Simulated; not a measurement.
## Na_i (8-fold void) (−1) in a 56-atom cell of Na2MoO4 (Fd-3m)

Wanted: the geometry of Na_i (8-fold void) at charge −1 in Na2MoO4 (Fd-3m), and the states that it brings. We take a cell of 56 host atoms with 1 Na put in.

Program: an electronic-structure code. Level of theory: plane-wave PAW DFT, PBEsol; relaxation and single points of a defect supercell at fixed charge in a uniform background. Results are calculated unless marked as measured.

### Step 1. Set-up

The cell holds 57 atoms: 17 Na, 8 Mo and 32 O. Cell: a = 9.086 Å, b = 9.086 Å, c = 9.086 Å, α = 90.0°, β = 90.0°, γ = 90.0°. It derives from Na2MoO4 (space group Fd-3m). Nearest the centre at fractional (0.000, 1.000, 0.000): Na57 at 0.00 Å, Na1 at 1.97 Å, Na15 at 1.97 Å, Na6 at 1.97 Å, Na12 at 1.97 Å, O46 at 2.16 Å, O41 at 2.16 Å, O55 at 2.16 Å. The cell carries charge −1.

Known beforehand: the electronic dielectric constant, 2.94, and the static one, 6.43, from a response run on this crystal (DFPT, PBEsol) at that run's own cell.

The cell's shortest repeat is 9.1 Å.

### Step 2. Relaxation, PBEsol

Each atom starts 0.05 Å or so off its site in a random direction: a symmetric start keeps its symmetry, and would miss off-centre moves and Jahn–Teller distortions. Forces are taken at one point at (¼, ¼, ¼). The cell holds 1 electron more than the neutral one, with a uniform background that keeps it neutral on the whole.

A first try with fixed occupations did not converge (60 cycles in all, 69 s). This run has a Fermi–Dirac width of 0.01 eV.

Input file qm1.relax_smeared/input.yaml:

```yaml
crystal:
  lattice:
    - [9.08573038, 0.0, 0.0]
    - [0.0, 9.08573038, 0.0]
    - [0.0, 0.0, 9.08573038]
  atoms:
    - { symbol: Na, position: [0.125, 0.125, 0.125] }
    - { symbol: Na, position: [0.125, 0.625, 0.625] }
    - { symbol: Na, position: [0.625, 0.125, 0.625] }
    - { symbol: Na, position: [0.625, 0.625, 0.125] }
    - { symbol: Na, position: [0.125, 0.375, 0.375] }
    - { symbol: Na, position: [0.125, 0.875, 0.875] }
    - { symbol: Na, position: [0.625, 0.375, 0.875] }
    - { symbol: Na, position: [0.625, 0.875, 0.375] }
    - { symbol: Na, position: [0.375, 0.375, 0.125] }
    - { symbol: Na, position: [0.375, 0.875, 0.625] }
    - { symbol: Na, position: [0.875, 0.375, 0.625] }
    - { symbol: Na, position: [0.875, 0.875, 0.125] }
    - { symbol: Na, position: [0.375, 0.125, 0.375] }
    - { symbol: Na, position: [0.375, 0.625, 0.875] }
    - { symbol: Na, position: [0.875, 0.125, 0.875] }
    - { symbol: Na, position: [0.875, 0.625, 0.375] }
    - { symbol: Mo, position: [0.0, 0.0, 0.5] }
    - { symbol: Mo, position: [0.0, 0.5, 0.0] }
    - { symbol: Mo, position: [0.5, 0.0, 0.0] }
    - { symbol: Mo, position: [0.5, 0.5, 0.5] }
    - { symbol: Mo, position: [0.25, 0.25, 0.75] }
    - { symbol: Mo, position: [0.25, 0.75, 0.25] }
    - { symbol: Mo, position: [0.75, 0.25, 0.25] }
    - { symbol: Mo, position: [0.75, 0.75, 0.75] }
    - { symbol: O, position: [0.36275759, 0.36275759, 0.86275759] }
    - { symbol: O, position: [0.36275759, 0.86275759, 0.36275759] }
    - { symbol: O, position: [0.86275759, 0.36275759, 0.36275759] }
    - { symbol: O, position: [0.86275759, 0.86275759, 0.86275759] }
    - { symbol: O, position: [0.38724241, 0.11275759, 0.11275759] }
    - { symbol: O, position: [0.38724241, 0.61275759, 0.61275759] }
    - { symbol: O, position: [0.88724241, 0.11275759, 0.61275759] }
    - { symbol: O, position: [0.88724241, 0.61275759, 0.11275759] }
    - { symbol: O, position: [0.11275759, 0.11275759, 0.38724241] }
    - { symbol: O, position: [0.11275759, 0.61275759, 0.88724241] }
    - { symbol: O, position: [0.61275759, 0.11275759, 0.88724241] }
    - { symbol: O, position: [0.61275759, 0.61275759, 0.38724241] }
    - { symbol: O, position: [0.11275759, 0.38724241, 0.11275759] }
    - { symbol: O, position: [0.11275759, 0.88724241, 0.61275759] }
    - { symbol: O, position: [0.61275759, 0.38724241, 0.61275759] }
    - { symbol: O, position: [0.61275759, 0.88724241, 0.11275759] }
    - { symbol: O, position: [0.13724241, 0.13724241, 0.86275759] }
    - { symbol: O, position: [0.13724241, 0.63724241, 0.36275759] }
    - { symbol: O, position: [0.63724241, 0.13724241, 0.36275759] }
    - { symbol: O, position: [0.63724241, 0.63724241, 0.86275759] }
    - { symbol: O, position: [0.13724241, 0.36275759, 0.63724241] }
    - { symbol: O, position: [0.13724241, 0.86275759, 0.13724241] }
    - { symbol: O, position: [0.63724241, 0.36275759, 0.13724241] }
    - { symbol: O, position: [0.63724241, 0.86275759, 0.63724241] }
    - { symbol: O, position: [0.38724241, 0.38724241, 0.38724241] }
    - { symbol: O, position: [0.38724241, 0.88724241, 0.88724241] }
    - { symbol: O, position: [0.88724241, 0.38724241, 0.88724241] }
    - { symbol: O, position: [0.88724241, 0.88724241, 0.38724241] }
    - { symbol: O, position: [0.36275759, 0.13724241, 0.63724241] }
    - { symbol: O, position: [0.36275759, 0.63724241, 0.13724241] }
    - { symbol: O, position: [0.86275759, 0.13724241, 0.13724241] }
    - { symbol: O, position: [0.86275759, 0.63724241, 0.63724241] }
  supercell: [1, 1, 1]
  defects: [{ interstitial: { symbol: Na, position: [0.0, 1.0, 0.0] } }]
total_charge: -1
basis:
  ecutwfc: 420
  xc_grid: 2
hamiltonian:
  xc: pbesol
kpoints:
  mp_grid: { grid: [1, 1, 1], shift: [0.25, 0.25, 0.25] }
scf:
  occupations: { method: fermi_dirac, width: 0.01 }
  max_iter: 60
output:
  forces: true
  charged_corrections: { epsilon: 2.94, static_epsilon: 6.43 }
relax:
  f_tol: 0.02
  max_steps: 80
  random_displacement: { amplitude: 0.05, seed: 6311 }
checkpoint:
  write: "../qm1.relax_smeared.run"
  compress: false
  write_wavefunctions: true
  write_every: 100000
```

Launch:

```sh
$ dft run input.yaml --threads 4 --pin off --max-ram 7536MiB --backend cpu --events-out ev --progress --plain --runs-dir out
```

Numbers of over 12 decimals in the logs are rounded to 6 here.

Output:

```text
[... repeated set-up lines and file paths are left out, and long positions are rounded to six places ...]
Engine: dft, aarch64-unknown-linux-gnu
Pseudopotentials: kind: paw
Pseudopotential: Na, paw, valence charge 9, recommended cutoff 420 eV (normal), Na.paw
Pseudopotential: Mo, paw, valence charge 14, recommended cutoff 420 eV (normal), Mo.paw
Pseudopotential: O, paw, valence charge 6, recommended cutoff 420 eV (normal), O.paw
Functional definition: PBEsol
  exchange = pbesol_x
  correlation = pbesol_c
Crystal: 57 atoms, lattice volume = 750.032 Å³
Basis set: ecut = 420 eV, 14771 PW (Γ), exchange–correlation on 128×128×128 points (8 copies of the dense FFT grid, shifted against one another)
Bands: 286, of which v1, the nominal top of the filled ones, is band 229 counted from 1 (228 counted from 0)
Symmetry: 1 space group operations
k-points: 1
Non-local potential: Na, projectors of the file, l = 0: 3, l = 1: 2, l = 2: 1
Non-local potential: Mo, projectors of the file, l = 0: 3, l = 1: 2, l = 2: 2, l = 3: 1
Non-local potential: O, projectors of the file, l = 0: 2, l = 1: 2, l = 2: 1
PAW form: soft (Blöchl's): semilocal exchange-correlation on the pseudo side does not see the compensation charge
PAW frozen core: Na, regenerated for the run's functional, and the local potential with it (the file was generated under x = pbe(κ = 0.804, μ = 0.219515), c = pbe(β = 0.066725))
PAW frozen core: Mo, regenerated for the run's functional, and the local potential with it (the file was generated under x = pbe(κ = 0.804, μ = 0.219515), c = pbe(β = 0.066725))
PAW frozen core: O, regenerated for the run's functional, and the local potential with it (the file was generated under x = pbe(κ = 0.804, μ = 0.219515), c = pbe(β = 0.066725))
PAW one-centre angular grid: Na, 110 points (default); XC on 64 Gauss nodes
PAW one-centre angular grid: Mo, 590 points (default); XC on 64 Gauss nodes
PAW one-centre angular grid: O, 110 points (default); XC on 64 Gauss nodes
Initial density: superposition of atomic densities (neutral atoms scaled as one to the charged cell's electrons: chi_scale 0, normalization atom), corrected by the library's trained network
Initial wavefunctions: pseudopotential atomic-orbital guess
Functional: x = pbesol(κ = 0.804, μ = 0.123457), c = pbesol(β = 0.046)
SCF iter   1: F=—  HF=-89489.014524 eV  |F-HF|=—  |Δ(HF+E_count)|=         —  Δρ=1.15e0  dr2=6.37e4  ethr=1.77e-3  ⟨swp⟩=38.0  Hψ=4479  notcnv=0  defer=49
preconditioner: auto → Resta (q_TF=auto, 2.513 Å⁻¹)  ε∞=3.3  [insulator: Δε(μ)=0.129 eV  Ē_g=15.220 eV  σ=0.010 eV  W_gap=1.00  n_scr=202 (ndim 8)  ℏωp=23.2 eV  f_vac=0.143  D(μ)=0.62/eV (n_scr^D=0)  ε∞_Penn≈3.3  vacuum switching on, ρ_ref=1.7e-2 e/Å³]
SCF iter   2: F=—  HF=-87716.555948 eV  |F-HF|=—  |Δ(HF+E_count)|=    1.77e3  Δρ=1.05e0  dr2=4.13e4  ethr=1.77e-3  ⟨swp⟩=46.0  Hψ=7866  notcnv=0  defer=56
SCF iter   3: F=—  HF=-83088.010235 eV  |F-HF|=—  |Δ(HF+E_count)|=    4.63e3  Δρ=5.88e-1  dr2=4.88e3  ethr=1.77e-3  ⟨swp⟩=23.0  Hψ=6146  notcnv=0  defer=51
SCF iter   4: F=—  HF=-82505.823201 eV  |F-HF|=—  |Δ(HF+E_count)|=    5.82e2  Δρ=3.18e-1  dr2=9.01e2  ethr=1.77e-3  ⟨swp⟩=30.0  Hψ=4487  notcnv=0  defer=51
SCF iter   5: F=—  HF=-82320.395894 eV  |F-HF|=—  |Δ(HF+E_count)|=    1.85e2  Δρ=1.61e-1  dr2=3.72e2  ethr=1.77e-3  ⟨swp⟩=17.0  Hψ=2116  notcnv=0  defer=54
SCF iter   6: F=—  HF=-82264.832038 eV  |F-HF|=—  |Δ(HF+E_count)|=    5.56e1  Δρ=1.15e-1  dr2=1.30e2  ethr=1.77e-3  ⟨swp⟩=20.0  Hψ=2448  notcnv=0  defer=49
SCF iter   7: F=—  HF=-82244.832627 eV  |F-HF|=—  |Δ(HF+E_count)|=    2.00e1  Δρ=5.76e-2  dr2=4.10e1  ethr=1.77e-3  ⟨swp⟩=7.0  Hψ=677  notcnv=0  defer=52
SCF iter   8: F=—  HF=-82241.102007 eV  |F-HF|=—  |Δ(HF+E_count)|=    3.73e0  Δρ=4.86e-2  dr2=3.43e1  ethr=1.77e-3  ⟨swp⟩=19.0  Hψ=1060  notcnv=0  defer=52
SCF iter   9: F=—  HF=-82238.654500 eV  |F-HF|=—  |Δ(HF+E_count)|=    2.45e0  Δρ=3.44e-2  dr2=1.80e1  ethr=1.77e-3  ⟨swp⟩=9.0  Hψ=663  notcnv=0  defer=53
SCF iter  10: F=—  HF=-82236.928219 eV  |F-HF|=—  |Δ(HF+E_count)|=    1.73e0  Δρ=2.37e-2  dr2=7.48e0  ethr=1.77e-3  ⟨swp⟩=7.0  Hψ=919  notcnv=0  defer=53
SCF iter  11: F=—  HF=-82236.606305 eV  |F-HF|=—  |Δ(HF+E_count)|=   3.22e-1  Δρ=1.99e-2  dr2=6.88e0  ethr=1.63e-3  ⟨swp⟩=13.0  Hψ=1181  notcnv=0  defer=47
SCF iter  12: F=—  HF=-82236.505731 eV  |F-HF|=—  |Δ(HF+E_count)|=   1.01e-1  Δρ=2.32e-2  dr2=1.14e1  ethr=1.50e-3  ⟨swp⟩=9.0  Hψ=510  notcnv=0  defer=50
SCF iter  13: F=—  HF=-82236.354263 eV  |F-HF|=—  |Δ(HF+E_count)|=   1.51e-1  Δρ=2.04e-2  dr2=9.42e0  ethr=1.50e-3  ⟨swp⟩=8.0  Hψ=482  notcnv=0  defer=51
SCF iter  14: F=—  HF=-82236.215126 eV  |F-HF|=—  |Δ(HF+E_count)|=   1.39e-1  Δρ=2.17e-2  dr2=7.74e0  ethr=1.50e-3  ⟨swp⟩=5.0  Hψ=377  notcnv=0  defer=44
SCF iter  15: F=—  HF=-82236.061106 eV  |F-HF|=—  |Δ(HF+E_count)|=   1.54e-1  Δρ=1.30e-2  dr2=2.60e0  ethr=1.50e-3  ⟨swp⟩=1.0  Hψ=242  notcnv=0  defer=44
SCF iter  16: F=—  HF=-82235.964030 eV  |F-HF|=—  |Δ(HF+E_count)|=   9.71e-2  Δρ=5.77e-3  dr2=5.65e-1  ethr=5.67e-4  ⟨swp⟩=4.0  Hψ=266  notcnv=0  defer=52
SCF iter  17: F=—  HF=-82236.047321 eV  |F-HF|=—  |Δ(HF+E_count)|=   8.33e-2  Δρ=1.45e-2  dr2=3.95e0  ethr=1.23e-4  ⟨swp⟩=10.0  Hψ=1578  notcnv=0  defer=53  recentre
SCF iter  18: F=—  HF=-82235.968888 eV  |F-HF|=—  |Δ(HF+E_count)|=   7.84e-2  Δρ=7.24e-3  dr2=1.05e0  ethr=1.23e-4  ⟨swp⟩=4.0  Hψ=374  notcnv=0  defer=46
SCF iter  19: F=—  HF=-82235.958298 eV  |F-HF|=—  |Δ(HF+E_count)|=   1.06e-2  Δρ=6.95e-3  dr2=1.03e0  ethr=1.23e-4  ⟨swp⟩=4.0  Hψ=352  notcnv=0  defer=44
SCF iter  20: F=—  HF=-82235.960105 eV  |F-HF|=—  |Δ(HF+E_count)|=   1.81e-3  Δρ=5.63e-3  dr2=6.94e-1  ethr=1.23e-4  ⟨swp⟩=4.0  Hψ=261  notcnv=0  defer=42
SCF iter  21: F=—  HF=-82235.953035 eV  |F-HF|=—  |Δ(HF+E_count)|=   7.07e-3  Δρ=3.72e-3  dr2=2.78e-1  ethr=1.23e-4  ⟨swp⟩=4.0  Hψ=341  notcnv=0  defer=42
SCF iter  22: F=—  HF=-82235.959513 eV  |F-HF|=—  |Δ(HF+E_count)|=   6.48e-3  Δρ=6.65e-3  dr2=9.44e-1  ethr=6.06e-5  ⟨swp⟩=4.0  Hψ=260  notcnv=0  defer=42  recentre
SCF iter  23: F=—  HF=-82235.950109 eV  |F-HF|=—  |Δ(HF+E_count)|=   9.40e-3  Δρ=3.05e-3  dr2=2.02e-1  ethr=6.06e-5  ⟨swp⟩=4.0  Hψ=341  notcnv=0  defer=42
SCF iter  24: F=—  HF=-82235.947696 eV  |F-HF|=—  |Δ(HF+E_count)|=   2.41e-3  Δρ=1.58e-3  dr2=5.15e-2  ethr=4.42e-5  ⟨swp⟩=4.0  Hψ=260  notcnv=0  defer=42
SCF iter  25: F=—  HF=-82235.947591 eV  |F-HF|=—  |Δ(HF+E_count)|=   1.05e-4  Δρ=1.40e-3  dr2=4.26e-2  ethr=1.13e-5  ⟨swp⟩=4.0  Hψ=272  notcnv=0  defer=42
SCF iter  26: F=—  HF=-82235.947240 eV  |F-HF|=—  |Δ(HF+E_count)|=   3.50e-4  Δρ=9.13e-4  dr2=1.69e-2  ethr=9.30e-6  ⟨swp⟩=4.0  Hψ=341  notcnv=0  defer=42
[...]
SCF iter  31: F=—  HF=-82235.954574 eV  |F-HF|=—  |Δ(HF+E_count)|=   1.28e-7  Δρ=5.01e-5  dr2=3.17e-5  ethr=5.86e-8  ⟨swp⟩=1.0  Hψ=329  notcnv=0  defer=38
SCF iter  32: F=—  HF=-82235.954576 eV  |F-HF|=—  |Δ(HF+E_count)|=   1.43e-6  Δρ=3.88e-5  dr2=2.61e-5  ethr=6.92e-9  ⟨swp⟩=1.0  Hψ=248  notcnv=0  defer=38
SCF iter  33: F=-82235.954574 eV  HF=-82235.954576 eV  |F-HF|=2.48e-6  |Δ(HF+E_count)|=   6.79e-7  Δρ=1.95e-5  dr2=4.40e-6  ethr=2.18e-9  ⟨swp⟩=6.0  Hψ=783  notcnv=0
SCF 1 converged in 33 iterations: F = -82235.954574 eV  dr2 = 4.40e-6
  greatest PAW one-centre occupation: 1.002 electrons in one spin orbital (limit 2), on the Na atom at site 0 (counted from 0), in its partial waves of l = 1
relax step   1: F+E_penalty+E_count = -82235.95457393 eV  Δ(F+E_penalty+E_count) = +0.000e0 eV  max|allowed force component| = 4.101e0 eV/Å  Δτ_max = 0.0000 Å  (33 SCF iters, dr2 threshold 1.00e-5 eV, accepted)
[... the SCF cycles and remarks between the steps are left out from here to the last step ...]
relax step   2: F+E_penalty+E_count = -82238.18596886 eV  Δ(F+E_penalty+E_count) = -2.231e0 eV  max|allowed force component| = 1.344e0 eV/Å  Δτ_max = 0.1185 Å  (20 SCF iters, dr2 threshold 1.00e-4 eV, accepted)
relax step   3: F+E_penalty+E_count = -82239.23971654 eV  Δ(F+E_penalty+E_count) = -1.054e0 eV  max|allowed force component| = 4.056e-1 eV/Å  Δτ_max = 0.2000 Å  (18 SCF iters, dr2 threshold 1.00e-4 eV, accepted)
relax step   4: F+E_penalty+E_count = -82239.27781936 eV  Δ(F+E_penalty+E_count) = -3.810e-2 eV  max|allowed force component| = 1.710e-1 eV/Å  Δτ_max = 0.1903 Å  (22 SCF iters, dr2 threshold 1.50e-5 eV, accepted)
relax step   5: F+E_penalty+E_count = -82239.39286335 eV  Δ(F+E_penalty+E_count) = -1.150e-1 eV  max|allowed force component| = 1.802e-2 eV/Å  Δτ_max = 0.0831 Å  (22 SCF iters, dr2 threshold 2.67e-6 eV, accepted)
iter 1 solved again at ethr=5.96e-10 eV; its pass at ethr=3.10e-3 eV (dr2=2.73e-6 eV) is discarded
SCF iter   1: F=—  HF=-82239.388123 eV  |F-HF|=—  |Δ(HF+E_count)|=         —  Δρ=2.24e-5  dr2=2.72e-6  ethr=5.96e-10  ⟨swp⟩=1.0  Hψ=792  notcnv=0  defer=38
SCF iter   2: F=—  HF=-82239.392864 eV  |F-HF|=—  |Δ(HF+E_count)|=   4.74e-3  Δρ=3.66e-5  dr2=5.20e-6  ethr=5.94e-10  ⟨swp⟩=3.0  Hψ=474  notcnv=0  defer=38
SCF iter   3: F=—  HF=-82239.392864 eV  |F-HF|=—  |Δ(HF+E_count)|=   3.04e-7  Δρ=2.50e-5  dr2=2.69e-6  ethr=5.94e-10  ⟨swp⟩=2.0  Hψ=409  notcnv=0  defer=38
SCF iter   4: F=—  HF=-82239.392864 eV  |F-HF|=—  |Δ(HF+E_count)|=  4.07e-10  Δρ=9.11e-6  dr2=9.32e-7  ethr=5.87e-10  ⟨swp⟩=1.0  Hψ=248  notcnv=0  defer=38
SCF iter   5: F=—  HF=-82239.392865 eV  |F-HF|=—  |Δ(HF+E_count)|=   2.02e-7  Δρ=9.31e-6  dr2=8.28e-7  ethr=2.03e-10  ⟨swp⟩=1.0  Hψ=248  notcnv=0  defer=38
SCF iter   6: F=—  HF=-82239.392865 eV  |F-HF|=—  |Δ(HF+E_count)|=  4.95e-10  Δρ=6.96e-6  dr2=5.62e-7  ethr=1.81e-10  ⟨swp⟩=1.0  Hψ=248  notcnv=0  defer=38
SCF iter   7: F=—  HF=-82239.392864 eV  |F-HF|=—  |Δ(HF+E_count)|=   7.17e-8  Δρ=6.15e-6  dr2=4.23e-7  ethr=1.23e-10  ⟨swp⟩=1.0  Hψ=248  notcnv=0  defer=38
SCF iter   8: F=—  HF=-82239.392864 eV  |F-HF|=—  |Δ(HF+E_count)|=   3.63e-8  Δρ=4.51e-6  dr2=1.65e-7  ethr=9.24e-11  ⟨swp⟩=1.0  Hψ=248  notcnv=0  defer=38
SCF iter   9: F=—  HF=-82239.392864 eV  |F-HF|=—  |Δ(HF+E_count)|=   1.94e-8  Δρ=3.48e-6  dr2=1.01e-7  ethr=3.60e-11  ⟨swp⟩=3.0  Hψ=431  notcnv=0  defer=38
SCF iter  10: F=-82239.392864 eV  HF=-82239.392864 eV  |F-HF|=5.76e-8  |Δ(HF+E_count)|=   3.46e-9  Δρ=2.83e-6  dr2=7.01e-8  ethr=2.18e-11  ⟨swp⟩=3.0  Hψ=633  notcnv=0
SCF 6 converged in 10 iterations: F = -82239.392864 eV  dr2 = 7.01e-8
relax step   6: F+E_penalty+E_count = -82239.39286437 eV  Δ(F+E_penalty+E_count) = -1.021e-6 eV  max|allowed force component| = 1.808e-2 eV/Å  Δτ_max = 0.0000 Å  (10 SCF iters, accepted)
NSCF: frozen V_eff on 1 k-points
the band table was solved once a step of the walk had ended and its energy, with any forces and stress, was formed, with the checks that follow a solve (1053 applications of the Hamiltonian). They found nothing against the state; [...]
SCF converged after 10 iterations
Free energy (F): -82239.392864 eV
Harris-Foulkes:  -82239.392864 eV  (|F-HF|=5.76e-8)
Internal energy: -82239.343933 eV  (E = F + TS)
E sigma→0 (E₀):  -82239.368398 eV
Entropy (-TS):   -0.048932 eV (-0.858 meV/atom)
Fermi energy:    8.924068 eV
--- Per-component energies (eV) ---
  E_band       = -5618.171464
  E_kinetic    = 11165.883668
  E_local      = -42481.423906  (includes V_loc(G=0)·N_el)
  E_nonlocal   = 4668.998797
  E_hartree    = 14818.916859
  E_xc         = -4440.464311
  E_vxc        = -5658.015200  (∫ρ·V_xc dr)
  E_paw        = -34324.473269  (= ΣΔE_a)
  E_vpaw       = -2951.522635  (= ΣTr[D̂ρ^β])
  E_aug_tail   = 0.080464  (compensation charges beyond the density's cutoff)
  E_ewald      = -31650.595636
  E_core_change = 3.733402  (= ΣΔE_core)
  E_smearing   = -0.048932  (= −TS)
  E_closure    = -0.000000  (closes the sum)
  E_deformation_potential = -14.272951  (in the stress; not in F)
  Σ components = -82239.392864   (vs F -82239.392864, Δ=0.00e0)
--- Forces (eV/Å), atoms counted from 1 ---
  atom   1  Na     0.00371791     0.00036782     0.00415108
  atom   2  Na    -0.00006485     0.00216367     0.00577626
  [... 3 atoms left out ...]
  atom   6  Na    -0.00162771     0.00246181     0.00149529
  [... 5 atoms left out ...]
  atom  12  Na    -0.00369604     0.00159059     0.00026971
  [... 2 atoms left out ...]
  atom  15  Na     0.00080493     0.00195327    -0.00059913
  [... 12 atoms left out ...]
  atom  28  O     -0.00523515     0.00046879     0.00012226
  [... 8 atoms left out ...]
  atom  37  O      0.00463750    -0.01094464    -0.00230543
  [... 3 atoms left out ...]
  atom  41  O     -0.00369071    -0.00873719     0.01346301
  [... 4 atoms left out ...]
  atom  46  O     -0.00797314     0.00633619    -0.00793342
  [... 8 atoms left out ...]
  atom  55  O      0.01308674    -0.00518325    -0.00837992
  [... 1 atom left out ...]
  atom  57  Na    -0.00176282    -0.00369040     0.00899625
  max |Σ_I F_I| component: 2.41e-5 eV/Å
--- Charged-cell corrections in eV (Makov–Payne, q = -1.000 e, ε = 6.430) ---
  F (periodic)     = -82239.392864  (uncorrected; the corrections below are reported, never added to it)
  E_corr1          = +0.349668  (monopole, q²α_M/2εL)
  F Makov-Payne    = -82239.043196  (F + E_corr1; no measured alignment; for a localised charge, not one spread in a band: unchecked)
  no potential alignment in this run, which stands beside a crystal: run the host's input off dft write-host-input, and read the two finished runs by dft place-levels (neither reads a slab, a wire or a sheet, whose cell leaves a vacuum)
--- Band table (eV) ---
  k-point 0: bands = ["-55.5468", "-55.5145", "-55.4962", "-55.4959", [... 278 left out ...] "14.4815", "14.5834", "14.5853", "14.8653"]
--- Relaxed structure (6 steps of the walk, 6 accepted, 0 SCFs on fresh bases) ---
  F+E_penalty+E_count = -82239.39286437 eV   max|allowed force component| = 1.808e-2 eV/Å
  atoms:
    - { symbol: Na, position: [0.147972, 0.148107, 0.148157] }
    - { symbol: Na, position: [0.125260, 0.621157, 0.620511] }
    [... 3 atoms left out ...]
    - { symbol: Na, position: [0.149882, 0.850744, 0.851731] }
    [... 5 atoms left out ...]
    - { symbol: Na, position: [0.852354, 0.851082, 0.149780] }
    [... 2 atoms left out ...]
    - { symbol: Na, position: [0.850572, 0.148840, 0.851285] }
    [... 12 atoms left out ...]
    - { symbol: O, position: [0.864261, 0.863660, 0.863831] }
    [... 8 atoms left out ...]
    - { symbol: O, position: [0.115065, 0.389553, 0.115172] }
    [... 3 atoms left out ...]
    - { symbol: O, position: [0.134693, 0.134767, 0.864263] }
    [... 4 atoms left out ...]
    - { symbol: O, position: [0.134444, 0.864655, 0.134507] }
    [... 8 atoms left out ...]
    - { symbol: O, position: [0.864151, 0.134129, 0.134544] }
    [... 1 atom left out ...]
    - { symbol: Na, position: [-0.000856, -0.000704, -0.001552] }
```

The job ended after 2.1 min (4 threads of Arm Neoverse V2, shared host; peak memory 1.5 GiB).

The steps of the relaxation:

| step | energy less that of the first step (eV) | largest force component (eV/Å) |
| --- | --- | --- |
| 1 | 0.0000 | 4.1008 |
| 2 | -2.2314 | 1.3436 |
| 3 | -3.2851 | 0.4056 |
| 4 | -3.3232 | 0.1710 |
| 5 | -3.4383 | 0.0180 |
| 6 | -3.4383 | 0.0181 |

The atoms that moved most (Å, from the sites as typed, ahead of the random displacement, the mean shift of all atoms taken out):

| atom | dx | dy | dz | length |
| --- | --- | --- | --- | --- |
| Na15 | -0.220 | 0.221 | -0.214 | 0.378 |
| Na6 | 0.228 | -0.216 | -0.210 | 0.378 |
| Na12 | -0.204 | -0.213 | 0.227 | 0.372 |
| Na1 | 0.210 | 0.214 | 0.212 | 0.367 |
| Na14 | 0.034 | -0.042 | -0.009 | 0.055 |
| Na16 | -0.011 | -0.043 | 0.032 | 0.054 |
| Na3 | -0.037 | 0.010 | -0.037 | 0.053 |
| Na9 | 0.038 | 0.035 | 0.010 | 0.053 |

The largest force component ends at 0.0181 eV/Å, within the tolerance of 0.02 eV/Å. The energy fell by 3.44 eV, counted from the randomly displaced start.

Neighbours of Na57 at the end:

| atom | distance (Å) |
| --- | --- |
| O28 | 2.125 |
| O41 | 2.126 |
| O55 | 2.129 |
| O46 | 2.130 |
| Na15 | 2.336 |
| Na6 | 2.340 |
| Na12 | 2.342 |
| Na1 | 2.347 |

(Part 1 of 2 ends here.)

[Logs are printed without paths, hosts, clocks, repeated set-up lines and the standing remarks that a program may print on its own settings, such as how far it seeks lower states.]

[Hosts, paths, dates, database ids (printed as entryN), source tags and the programs' standing remarks are cut or masked in the printed files.]

[A defect's name tells the site on which it was built; relaxed atoms can leave that site.]

[For some hosts the program warned that the k-mesh of the response run may be too coarse for force constants and the static dielectric constant; such warnings are not shown here.]
